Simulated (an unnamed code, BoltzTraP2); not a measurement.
**Band extrema and thermoelectric coefficients of NaFeO2**

Aim: where do the bands of NaFeO2 have their extrema, how heavy are electrons and holes, and what Seebeck coefficient follows?

Calculated with the unnamed code; DFT PBEsol+U, scalar-relativistic, plane waves, PAW.

## Step 1: The structure

Symmetry: R-3m, No. 166, trigonal system. Conventional cell: a = 3.018 Å, b = 3.018 Å, c = 16.011 Å, α = 90.00°, β = 90.00°, γ = 120.00°. Nearest to Na lie 6 O at 2.35 Å. Nearest to Fe lie 6 O at 2.06 Å. O has 3 Fe at 2.06 Å and 3 Na at 2.35 Å nearest. Farther neighbours and most contacts between anions are not listed.

Coordinates:

```cif
data_structure
_symmetry_space_group_name_H-M 'P 1'
_symmetry_Int_Tables_number 1
_cell_length_a 5.6143
_cell_length_b 5.6143
_cell_length_c 5.6143
_cell_angle_alpha 31.183
_cell_angle_beta 31.183
_cell_angle_gamma 31.183
_cell_volume 42.10
loop_
_atom_site_label
_atom_site_type_symbol
_atom_site_fract_x
_atom_site_fract_y
_atom_site_fract_z
_atom_site_occupancy
Na1 Na 0.00000 0.00000 0.00000 1
Fe2 Fe 0.50000 0.50000 0.50000 1
O3 O 0.76514 0.76514 0.76514 1
O4 O 0.23486 0.23486 0.23486 1
```

## Step 2: A first look on a coarse mesh

A cheap first run: it tells metal from semiconductor and sets the mesh and the occupations of what follows.

Input file input.yaml:

```yaml
crystal:
  lattice:
    - [1.509003, 0.871223, 5.337055]
    - [-1.509003, 0.871223, 5.337055]
    - [0.0, -1.742447, 5.337055]
  atoms:
    - { symbol: Na, position: [1.0, 0.0, 0.0] }
    - { symbol: Fe, position: [0.5, 0.5, 0.5], spin: 4.0 }
    - { symbol: O, position: [0.765139, 0.765139, 0.765139], spin: 1.0 }
    - { symbol: O, position: [0.234861, 0.234861, 0.234861], spin: 1.0 }
kpoints:
  mp_grid: { grid: [9, 9, 9] }
hamiltonian:
  xc: pbesol
  hubbard: { sites: [{ species: Fe, l: d, u_eff: 5.3 }] }
scf:
  occupations: { method: gaussian, width: 0.1 }
  lower_state_search: "off"
output:
  forces: true
  stress: true
  eigenvalues: true
  populations: true
magnetization:
  spin_polarized: true
```

Run with:

```sh
> dft run input.yaml --threads 2 --pin off --max-ram 5120MiB --backend cpu --events-out ev --progress --plain --runs-dir out
```

Numbers of over 12 decimals in the logs are rounded to 6 here.

The log of the run:

```text
basis.fft_grid_basis auto: the FFT boxes are laid along the combinations [[1, 0, -1], [0, 1, -1], [0, 0, 1]] of the cell's own vectors, 3.018, 3.018 and 5.614 Å long. The dense box has 24×24×40 points. Along the cell's own vectors, as sized, it would have 40×40×40, 2.78 times as many. Of the 12 symmetry operations that the crystal satisfies within crystal.symmetry.tolerance (time reversal apart; of a slab, those that [...]
Na: projections on atomic orbitals take those of the free atom [He] 2s2 2p6 3s1, of charge +0.00 (hamiltonian.pseudopotentials.projection_atoms); the dataset's partial waves leave at most 1.8e-8 of an orbital's norm unspanned inside its sphere
Fe: projections on atomic orbitals take those of the free atom [Ne] 3s2 3p6 3d6 4s2, of charge +0.00 (hamiltonian.pseudopotentials.projection_atoms); the dataset's partial waves leave at most 1.1e-6 of an orbital's norm unspanned inside its sphere
O: projections on atomic orbitals take those of the free atom [He] 2s2 2p4, of charge +0.00 (hamiltonian.pseudopotentials.projection_atoms); the dataset's partial waves leave at most 1.9e-8 of an orbital's norm unspanned inside its sphere
Engine: dft, x86_64-unknown-linux-gnu
Pseudopotentials: kind: paw
Pseudopotential: Na, paw, valence charge 9, recommended cutoff 420 eV (normal), Na.paw
Pseudopotential: Fe, paw, valence charge 16, recommended cutoff 420 eV (normal), Fe.paw
Pseudopotential: O, paw, valence charge 6, recommended cutoff 420 eV (normal), O.paw
Functional definition: PBEsol
  exchange = pbesol_x
  correlation = pbesol_c
Crystal: 4 atoms, lattice volume = 42.099 Å³
Basis set: ecut = 420 eV, 809 PW (Γ), FFT grids on a1−a3, a2−a3, a3, exchange–correlation on 48×48×80 points (8 copies of the dense FFT grid, shifted against one another)
Bands: 26, of which v1, the nominal top of the filled ones, is band 19 counted from 1 (18 counted from 0)
Symmetry: 12 space group operations
Space group: R-3m (ITA 166), of the structure as read, at distance tolerance 3.5e-5 Å
Magnetic group: BNS 166.97 (UNI 1327), of the structure as read, at distance tolerance 3.5e-5 Å
k-points: 85 of 729
Non-local potential: Na, projectors of the file, l = 0: 3, l = 1: 2, l = 2: 1
Non-local potential: Fe, projectors of the file, l = 0: 3, l = 1: 2, l = 2: 3, l = 3: 1
Non-local potential: O, projectors of the file, l = 0: 2, l = 1: 2, l = 2: 1
PAW form: soft (Blöchl's): semilocal exchange-correlation on the pseudo side does not see the compensation charge
PAW frozen core: Na, regenerated for the run's functional, and the local potential with it (the file was generated under x = pbe(κ = 0.804, μ = 0.219515), c = pbe(β = 0.066725))
PAW frozen core: Fe, regenerated for the run's functional, and the local potential with it (the file was generated under x = pbe(κ = 0.804, μ = 0.219515), c = pbe(β = 0.066725))
PAW frozen core: O, regenerated for the run's functional, and the local potential with it (the file was generated under x = pbe(κ = 0.804, μ = 0.219515), c = pbe(β = 0.066725))
PAW one-centre angular grid: Na, 110 points (default); XC on 64 Gauss nodes
PAW one-centre angular grid: Fe, 590 points (default); XC on 64 Gauss nodes
PAW one-centre angular grid: O, 110 points (default); XC on 64 Gauss nodes
Initial density: superposition of atomic densities (chi_scale 0.1, normalization cell, long waves kept (reshape's long-wave potential 0.11 eV rms))
Starting moments: Σ|m| = 6 μB on 3 of 4 sites
Initial wavefunctions: pseudopotential atomic-orbital guess
Functional: x = pbesol(κ = 0.804, μ = 0.123457), c = pbesol(β = 0.046)
SCF iter   1: F=—  HF=-7044.784997 eV  |F-HF|=—  |Δ(HF+E_count)|=         —  Δρ=8.20e-2 (↑8.20e-2 ↓4.40e-2)  dr2=2.57e0  dr2_m=8.88e-1  M=5.000 μB ∫|m|=5.002 μB  β_m=0.30  ethr=3.10e-3  ⟨swp⟩=5.3  Hψ=16444  notcnv=0
preconditioner: auto → none  [insulator: Δε(μ)=0.638 eV  Ē_g=18.211 eV  σ=0.100 eV  W_gap=1.00  n_scr=16 (ndim 8)  ℏωp=29.7 eV  f_vac=0.000  D(μ)=0.00/eV (n_scr^D=0)  ε∞_Penn≈3.7]
SCF iter   2: F=—  HF=-7044.505891 eV  |F-HF|=—  |Δ(HF+E_count)|=   2.79e-1  Δρ=6.21e-2 (↑3.88e-2 ↓6.21e-2)  dr2=9.15e-1  dr2_m=8.52e-1  M=5.000 μB ∫|m|=5.003 μB  β_m=0.30  ethr=3.10e-3  ⟨swp⟩=2.3  Hψ=8934  notcnv=0  defer=346
SCF iter   3: F=—  HF=-7044.619982 eV  |F-HF|=—  |Δ(HF+E_count)|=   1.14e-1  Δρ=3.49e-2 (↑3.49e-2 ↓2.66e-2)  dr2=1.84e-1  dr2_m=2.96e-1  M=5.000 μB ∫|m|=5.000 μB  β_m=0.30  ethr=2.47e-3  ⟨swp⟩=2.5  Hψ=6358  notcnv=0  defer=346
SCF iter   4: F=—  HF=-7044.733748 eV  |F-HF|=—  |Δ(HF+E_count)|=   1.14e-1  Δρ=2.43e-2 (↑2.16e-2 ↓2.43e-2)  dr2=2.97e-2  dr2_m=1.91e-1  M=5.000 μB ∫|m|=5.001 μB  β_m=0.30  ethr=4.98e-4  ⟨swp⟩=2.4  Hψ=8560  notcnv=0  defer=339
SCF iter   5: F=—  HF=-7044.814493 eV  |F-HF|=—  |Δ(HF+E_count)|=   8.07e-2  Δρ=1.86e-2 (↑1.56e-2 ↓1.86e-2)  dr2=5.76e-3  dr2_m=1.12e-1  M=5.000 μB ∫|m|=5.000 μB  β_m=0.30  ethr=8.02e-5  ⟨swp⟩=2.8  Hψ=7369  notcnv=0  defer=339
SCF iter   6: F=—  HF=-7044.851662 eV  |F-HF|=—  |Δ(HF+E_count)|=   3.72e-2  Δρ=1.26e-2 (↑1.26e-2 ↓1.22e-2)  dr2=1.44e-4  dr2_m=5.94e-2  M=5.000 μB ∫|m|=5.000 μB  β_m=0.30  ethr=1.56e-5  ⟨swp⟩=2.0  Hψ=7294  notcnv=0  defer=339
SCF iter   7: F=—  HF=-7044.870635 eV  |F-HF|=—  |Δ(HF+E_count)|=   1.90e-2  Δρ=9.94e-3 (↑9.03e-3 ↓9.94e-3)  dr2=5.13e-4  dr2_m=3.47e-2  M=5.000 μB ∫|m|=5.000 μB  β_m=0.30  ethr=3.88e-7  ⟨swp⟩=2.1  Hψ=7944  notcnv=0  defer=339
Mixer restart at iter 7: flushing history
spin-set hold released at iteration 7 (site moments contracting): the magnetisation degrees of freedom join the quasi-Newton model from the next iteration; the mixer history was flushed
SCF iter   8: F=—  HF=-7044.881111 eV  |F-HF|=—  |Δ(HF+E_count)|=   1.05e-2  Δρ=7.12e-3 (↑6.87e-3 ↓7.12e-3)  dr2=1.00e-4  dr2_m=1.89e-2  M=5.000 μB ∫|m|=5.000 μB  β_m=0.65  ethr=3.88e-7  ⟨swp⟩=2.0  Hψ=6661  notcnv=0  defer=336
SCF iter   9: F=—  HF=-7044.894945 eV  |F-HF|=—  |Δ(HF+E_count)|=   1.38e-2  Δρ=2.64e-3 (↑7.91e-4 ↓2.64e-3)  dr2=4.74e-3  dr2_m=3.80e-4  M=5.000 μB ∫|m|=5.000 μB  β_m=0.46  ethr=2.71e-7  ⟨swp⟩=2.9  Hψ=8412  notcnv=0  defer=336
SCF iter  10: F=—  HF=-7044.894060 eV  |F-HF|=—  |Δ(HF+E_count)|=   8.84e-4  Δρ=4.12e-4 (↑4.12e-4 ↓3.76e-4)  dr2=2.39e-5  dr2_m=4.68e-5  M=5.000 μB ∫|m|=5.000 μB  β_m=0.71  ethr=2.71e-7  ⟨swp⟩=2.7  Hψ=7733  notcnv=0  defer=336
SCF iter  11: F=—  HF=-7044.894127 eV  |F-HF|=—  |Δ(HF+E_count)|=   6.62e-5  Δρ=1.88e-4 (↑1.88e-4 ↓1.75e-4)  dr2=7.65e-7  dr2_m=1.21e-5  M=5.000 μB ∫|m|=5.000 μB  β_m=0.85  ethr=6.46e-8  ⟨swp⟩=2.0  Hψ=6185  notcnv=0  defer=336
SCF iter  12: F=—  HF=-7044.894142 eV  |F-HF|=—  |Δ(HF+E_count)|=   1.55e-5  Δρ=4.10e-5 (↑1.66e-5 ↓4.10e-5)  dr2=1.12e-6  dr2_m=1.24e-7  M=5.000 μB ∫|m|=5.000 μB  β_m=0.85  ethr=2.07e-9  ⟨swp⟩=2.9  Hψ=7787  notcnv=0  defer=336
SCF iter  13: F=—  HF=-7044.894142 eV  |F-HF|=—  |Δ(HF+E_count)|=  1.02e-10  Δρ=2.94e-5 (↑2.94e-5 ↓1.58e-5)  dr2=6.92e-7  dr2_m=2.07e-8  M=5.000 μB ∫|m|=5.000 μB  β_m=0.67  ethr=2.07e-9  ⟨swp⟩=2.0  Hψ=7222  notcnv=0  defer=336
iter 14 met the thresholds in force, and the SCF goes on: an eigenvalue changes by 0.23 meV, over its tolerance of 0.06 meV (output.eigenvalues, Limitations)
SCF iter  14: F=-7044.894142 eV  HF=-7044.894142 eV  |F-HF|=7.66e-10  |Δ(HF+E_count)|=   2.32e-7  Δρ=2.06e-6 (↑2.06e-6 ↓2.01e-6)  dr2=2.66e-9  dr2_m=8.41e-10  M=5.000 μB ∫|m|=5.000 μB  β_m=0.78  ethr=2.70e-10  ⟨swp⟩=7.9  Hψ=19118  notcnv=0
iter 15 met the thresholds in force, and the SCF goes on: an eigenvalue changes by 0.06 meV, over its tolerance of 0.05 meV (output.eigenvalues, Limitations)
SCF iter  15: F=-7044.894142 eV  HF=-7044.894142 eV  |F-HF|=1.53e-10  |Δ(HF+E_count)|=  8.63e-10  Δρ=7.99e-7 (↑2.03e-7 ↓7.99e-7)  dr2=2.82e-10  dr2_m=5.75e-11  M=5.000 μB ∫|m|=5.000 μB  β_m=1.00  ethr=7.19e-12  ⟨swp⟩=1.2  Hψ=11171  notcnv=0
Mixer restart at iter 15: flushing history
SCF iter  16: F=-7044.894142 eV  HF=-7044.894142 eV  |F-HF|=3.10e-9  |Δ(HF+E_count)|=  6.75e-10  Δρ=1.89e-6 (↑9.84e-7 ↓1.89e-6)  dr2=3.24e-9  dr2_m=9.53e-11  M=5.000 μB ∫|m|=5.000 μB  ethr=1.00e-12  ⟨swp⟩=1.0  Hψ=12329  notcnv=0
SCF 1 converged in 16 iterations: F = -7044.894142 eV  dr2 = 3.24e-9
  greatest PAW one-centre occupation: 1.002 electrons in one spin orbital (limit 2), on the Fe atom at site 1 (counted from 0), in its partial waves of l = 1
SCF converged after 16 iterations
an eigenvalue changed by more than its tolerance at an iteration that met the thresholds in force, so the SCF went on 2 times, its first undamped step at iteration 15: the last check found none over its tolerance
Magnetization: 5.0000 μB (21.0000 up, 16.0000 down)
Absolute magnetization: 5.0003 μB (∫|ρ↑−ρ↓|, with the PAW one-centre terms)
Spin contamination: 0.0032 ħ² per cell (⟨S²⟩ above its minimum at these occupations)
Per-site moments (μB) at R_I (Å): [(0.00815948, 0.969328), (3.977061, 0.848217), (0.303440, 0.848217), (0.303440, 0.848217)]
Free energy (F): -7044.894142 eV
Harris-Foulkes:  -7044.894142 eV  (|F-HF|=3.10e-9)
Internal energy: -7044.894142 eV  (E = F + TS)
E sigma→0 (E₀):  -7044.894142 eV
Fermi energy:    9.781863 eV
--- Per-component energies (eV) ---
  E_band       = -540.441189
  E_kinetic    = 805.324352
  E_local      = -4479.750632  (includes V_loc(G=0)·N_el)
  E_nonlocal   = 439.288309
  E_hartree    = 1747.891605
  E_xc         = -298.883019
  E_vxc        = -385.004260  (∫ρ·V_xc dr)
  E_hubbard    = 1.671167  (on-site DFT+U / exact-exchange correction)
  E_vhub       = -12.012731  (the Hubbard potential's part of the band-sum identity)
  E_paw        = -1892.249115  (= ΣΔE_a)
  E_vpaw       = -404.072291  (= ΣTr[D̂ρ^β])
  E_aug_tail   = 0.005448  (compensation charges beyond the density's cutoff)
  E_ewald      = -3368.496728
  E_core_change = 0.304471  (= ΣΔE_core)
  E_smearing   = -0.000000  (= −TS)
  E_closure    = -0.000000  (closes the sum)
  Σ components = -7044.894142   (vs F -7044.894142, Δ=0.00e0)
--- Forces (eV/Å), atoms counted from 1 ---
  atom   1  Na     0.00000000    -0.00000000    -0.00000000
  atom   2  Fe     0.00000000     0.00000000     0.00000000
  atom   3  O      0.00000000    -0.00000000     0.02431679
  atom   4  O     -0.00000000     0.00000000    -0.02431679
  max |Σ_I F_I| component: 3.47e-18 eV/Å
--- Stress (GPa, compression-positive) ---
        2.292843       0.000000      -0.000000
        0.000000       2.292843       0.000000
       -0.000000       0.000000       1.473349
  P = ⅓ Tr σ = 2.0197 GPa (20.197 kbar)
--- Band table (eV; the first three rows and the last of 170) ---
  k-point 0 ↑: bands = [... 15 lower, 5.2327, 7.4529, 7.6151, 7.6151, 8.8211, 8.8211, 12.4240, 16.0630, ... 3 higher]
  k-point 1 ↑: bands = [... 15 lower, 5.2097, 7.1241, 7.5211, 7.5339, 8.3723, 8.7629, 13.0750, 16.6065, ... 3 higher]
  k-point 2 ↑: bands = [... 15 lower, 5.0608, 6.3933, 7.2435, 7.2481, 7.7571, 8.6866, 14.4656, 17.6384, ... 3 higher]
  k-point 84 ↓: bands = [... 15 lower, 7.9122, 10.9748, 11.1485, 11.6089, 12.0349, 12.3489, 15.6495, 15.8697, ... 3 higher]
Occupation matrices written to <dir>
--- Löwdin populations: 4 sites ---
  site symbol       q [e]    m [muB]
     0     Na      8.2897     0.0113
     1     Fe     14.3864     4.1342
     2      O      7.0546     0.4155
     3      O      7.0546     0.4155
  spilling = 0.005800 (of n_electrons = 37.000000)
```

Run time: 11 s. Hardware: 2 threads of AMD EPYC 9R45, shared host; peak memory 0.56 GiB; 7.9 s of CPU time.

This step gave:

```yaml
free_energy: -7044.8941 eV
magnetization: 5.000 μB
absolute_magnetization: 5.000 μB
site_moments: 0.008159, 3.977, 0.3034, 0.3034 μB
pressure: 2.020 GPa
energy_per_atom: -1761.2235 eV
volume_per_atom: 10.52 Å³
gap_by_spin: 3.538, 2.506 eV
vbm_k: 0.4444, 0.4444, 0.4444
cbm_k: 0.1111, -0.4444, -0.4444
gap_on_the_ground_state_mesh: 1.796 eV
direct_gap_on_the_ground_state_mesh: 1.966 eV
```

Site moment by atom:

```
atom  site moment (μB)
 Na1              0.01
 Fe2              3.98
  O3              0.30
  O4              0.30
```

The cell starts compressed (2.0 GPa), and the mesh shows a gap of 1.80 eV.

[end of part 1 of 5]

[Launcher and loader lines and one remark on files are left out of these logs.]

[Logs are printed without paths, hosts, clocks, repeated set-up lines and the standing remarks that a program may print on its own settings, such as how far it seeks lower states.]

[Hosts, paths, dates, database ids (printed as entryN), source tags and the programs' standing remarks are cut or masked in the printed files.]
